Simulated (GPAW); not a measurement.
# Optical spectrum of MoS2, level by level, part 2 of 2

Settings are changed, step by step, from a base run on MoS2. The cell comes from an older database entry, whose edges can differ from later determinations, mostly by under a per cent.

GPAW 26.7.0; DFT, PBE, plane-wave PAW (GPAW data sets), scalar-relativistic, RPA, optical limit.

So far, electronic dielectric constant ε∞, mean over x, y and z (by symmetry where fewer were run): step 4 (dielectric function, RPA) 11.1.

The database entry behind the starting cell differs from later determinations by our own check (about 0.3 % long), so it need not match the best structure at ambient conditions.

## 7. Broadening, 0.02 eV (continued)

The Im ε has structure finer than the step of the table below, so its rows give means over 0.5 eV, whole bins alone (the curve runs from 0 to 15.8 eV). Peaks (eV: height): base run 2.94: 21.8; broadening, 0.02 eV 2.17: 13.2, 2.47: 19.0, 2.78: 27.6, 2.94: 28.3, 4.02: 19.0, 4.84: 14.3, 5.32: 11.0.

The runs together. Table of Im ε by photon energy; means over each step:

```csv
photon energy (eV),base run,"broadening, 0.02 eV"
0.5,0.197,0.0264
1.0,0.526,0.0716
1.5,1.94,1.26
2.0,6.16,5.45
2.5,15.1,16.2
3.0,20.6,24.7
3.5,14.5,13.9
4.0,14.1,14.9
4.5,12.3,12.6
5.0,9.97,10.0
5.5,8.84,9.39
6.0,6.64,6.51
6.5,5.52,5.48
7.0,4.56,4.56
7.5,3.71,3.61
8.0,2.65,2.40
8.5,2.03,1.65
9.0,2.50,2.38
9.5,3.11,3.00
10.0,3.77,3.97
10.5,3.98,4.24
11.0,3.83,3.88
11.5,3.37,3.47
12.0,2.78,2.86
12.5,2.38,2.23
13.0,2.32,2.45
13.5,1.86,1.72
14.0,1.80,1.79
14.5,1.70,1.74
15.0,1.50,1.50
15.5,1.29,1.28
```

ε∞ along x stays at 13.7, at about the same cost with the bands' step included (this step alone took 47 s, against 47 s). The two runs hold different numbers of directions, so their times don't compare closely.

## 8. Long-range kernel, α = 0.35 with scissors of 1 eV

The long-range kernel −α/q² adds an attraction of electron and hole with one typed parameter; it suits continuum excitons, not bound series.

This step: DFT, PBE, plane-wave PAW (GPAW data sets), scalar-relativistic, linear-response TDDFT with the long-range kernel, α = 0.35, optical limit (GPAW 26.7.0).

df.py reads:

```python
from gpaw.response.df import DielectricFunction

df = DielectricFunction('full.gpw', frequencies={'type': 'nonlinear', 'domega0': 0.03, 'omega2': 8},
                        ecut=50,
                        eta=0.15,
                        nbands=62,
                        eshift=1,
                        txt='df.txt')
for direction in ['x']:
    df.get_dielectric_function(xc='LR0.35', direction=direction, filename=f'df_{direction}.csv')
```

Launch:

```bash
OMP_NUM_THREADS=1 python df.py
```

Numbers of over 12 decimals in the logs are rounded to 6 here.

The program printed:

```text
Using integrator: PointIntegrator
NonLinearFrequencyDescriptor(from 0.000 to 82.780 eV, 523 points)
Nonperiodic BCs:  [False False False]
Using integrator: PointIntegrator
NonLinearFrequencyDescriptor(from 0.000 to 82.780 eV, 523 points)
Nonperiodic BCs:  [False False False]

Calculating chi0 body with:
    Ground state adapter containing:
    Number of spins: 1
    Number of kpoints: 864
    Number of irreducible kpoints: 100
    Number of completely occupied states: 26
    Number of partially occupied states: 26

    Linear response parametrization:
    q_c: [0.0, 0.0, 0.0]
[...]
Calculating chi0 optical extensions with:
    Ground state adapter containing:
    Number of spins: 1
    Number of kpoints: 864
    Number of irreducible kpoints: 100
    Number of completely occupied states: 26
    Number of partially occupied states: 26

    Linear response parametrization:
    Number of frequency points: 523
    Planewave cutoff: 50.0
    Number of bands: 62
    Number of planewaves: 81
    Broadening (eta): 0.15
Integrating chi0 head and wings.

Symmetries of q_c:
    Direct symmetries (Uq -> q): 12
    Indirect symmetries (TUq -> q): 0
In total 12 allowed symmetries.

100 groups of equivalent kpoints. 88.425926% reduction.

Integral kind: spectral function wings
```

It took 46 s on 1 thread of Arm Neoverse V2, shared host; peak memory 0.42 GiB.

This step gave:

- electronic dielectric constant ε∞ along x: 14.97
- main peak of Im epsilon, first axis: 3.394 eV

The runs together. Im ε against photon energy; read off at these points:

```csv
photon energy (eV),base run,"long-range kernel, α = 0.35 with scissors of 1 eV"
0.00,0,0
0.50,0.192,0.147
1.00,0.504,0.337
1.50,1.70,0.658
2.00,5.62,1.42
2.50,15.1,5.55
2.94,21.8,18.8
3.00,21.5,23.8
3.38,15.0,37.9
3.50,14.0,36.3
4.00,14.5,21.3
4.50,12.3,13.4
5.00,9.65,13.7
5.50,9.00,10.0
6.00,6.55,7.82
6.50,5.61,7.08
7.00,4.59,5.25
7.50,3.70,4.61
8.00,2.58,3.86
8.50,1.95,3.16
9.00,2.39,2.22
9.50,2.94,1.82
10.00,3.79,2.35
10.50,4.03,2.92
10.59,4.09,3.14
11.00,3.73,3.64
11.50,3.35,3.81
12.00,2.80,3.43
12.50,2.32,2.91
13.00,2.39,2.51
13.50,1.79,2.08
14.00,1.78,2.14
14.50,1.70,1.61
15.00,1.51,1.63
15.50,1.31,1.55
```

ε∞ along x goes from 13.7 to 15.0 and the main peak goes from 2.94 to 3.39 eV, at about the same cost with the bands' step included (this step alone took 46 s, against 47 s). Kernel and scissors change together here, so their effects are mixed. The two runs hold different numbers of directions, so their times don't compare closely.

## 9. Cost and result

Times include the step that made the bands; memory is that of the last step alone.

Times are for 1 thread of Arm Neoverse V2, shared host. Results by setting:

```csv
no.,run,electronic dielectric constant ε∞ along x,time,memory (GiB)
1,"dielectric function, RPA",13.70,6.7 min,0.42
2,scissors of 1 eV,11.04,6.7 min,0.42
3,bootstrap kernel with scissors of 2 eV,10.24,6.7 min,0.42
4,"broadening, 0.02 eV (k not converged)",13.73,6.7 min,0.42
5,"long-range kernel, α = 0.35 with scissors of 1 eV",14.97,6.7 min,0.42
```

## 10. Outcome

| Item | Value |
| --- | --- |
| electronic dielectric constant ε∞, mean over x, y and z (by symmetry where fewer were run) (RPA) | 11.1 |
| main peak of Im epsilon, first axis | 2.94 eV |

**Reading.** ε∞ moves most in “bootstrap kernel with scissors of 2 eV, E ∥ x” (-25 %), “scissors of 1 eV, E ∥ x” (-19 %) and “long-range kernel, α = 0.35 with scissors of 1 eV, E ∥ x” (+9 %). It changes by under 1 % in “broadening, 0.02 eV, E ∥ x”. On the mesh the gap is 0.88 eV and the least direct gap 1.64 eV, so on this mesh the band edges lie at different points. Across the runs of step 9 the electronic dielectric constant ε∞ along x runs from 10.2 (bootstrap kernel with scissors of 2 eV) to 15.0 (long-range kernel, α = 0.35 with scissors of 1 eV). In the base spectrum excitons and phonon-assisted transitions are missing; PBE gaps are as a rule too small, which pulls the onset down and ε∞ up. Long-range and bootstrap kernels model the attraction of electron and hole only roughly. The sum runs over mesh points, so small or evenly spaced maxima can still be ripples of the mesh. The curves end at 16 eV, about where the summed bands run out. In this version of GPAW the matrix elements of the optical limit are incomplete, which can lower ε − 1 by up to a tenth where first-row anions or d states rule, and shift it by more in d metals.

[Machine, clock and banner lines and Python warnings are left out of the logs.]

[Logs are printed without paths, hosts, clocks, repeated set-up lines and the standing remarks that a program may print on its own settings, such as how far it seeks lower states.]

[Hosts, paths, dates, database ids (printed as entryN), source tags and the programs' standing remarks are cut or masked in the printed files.]
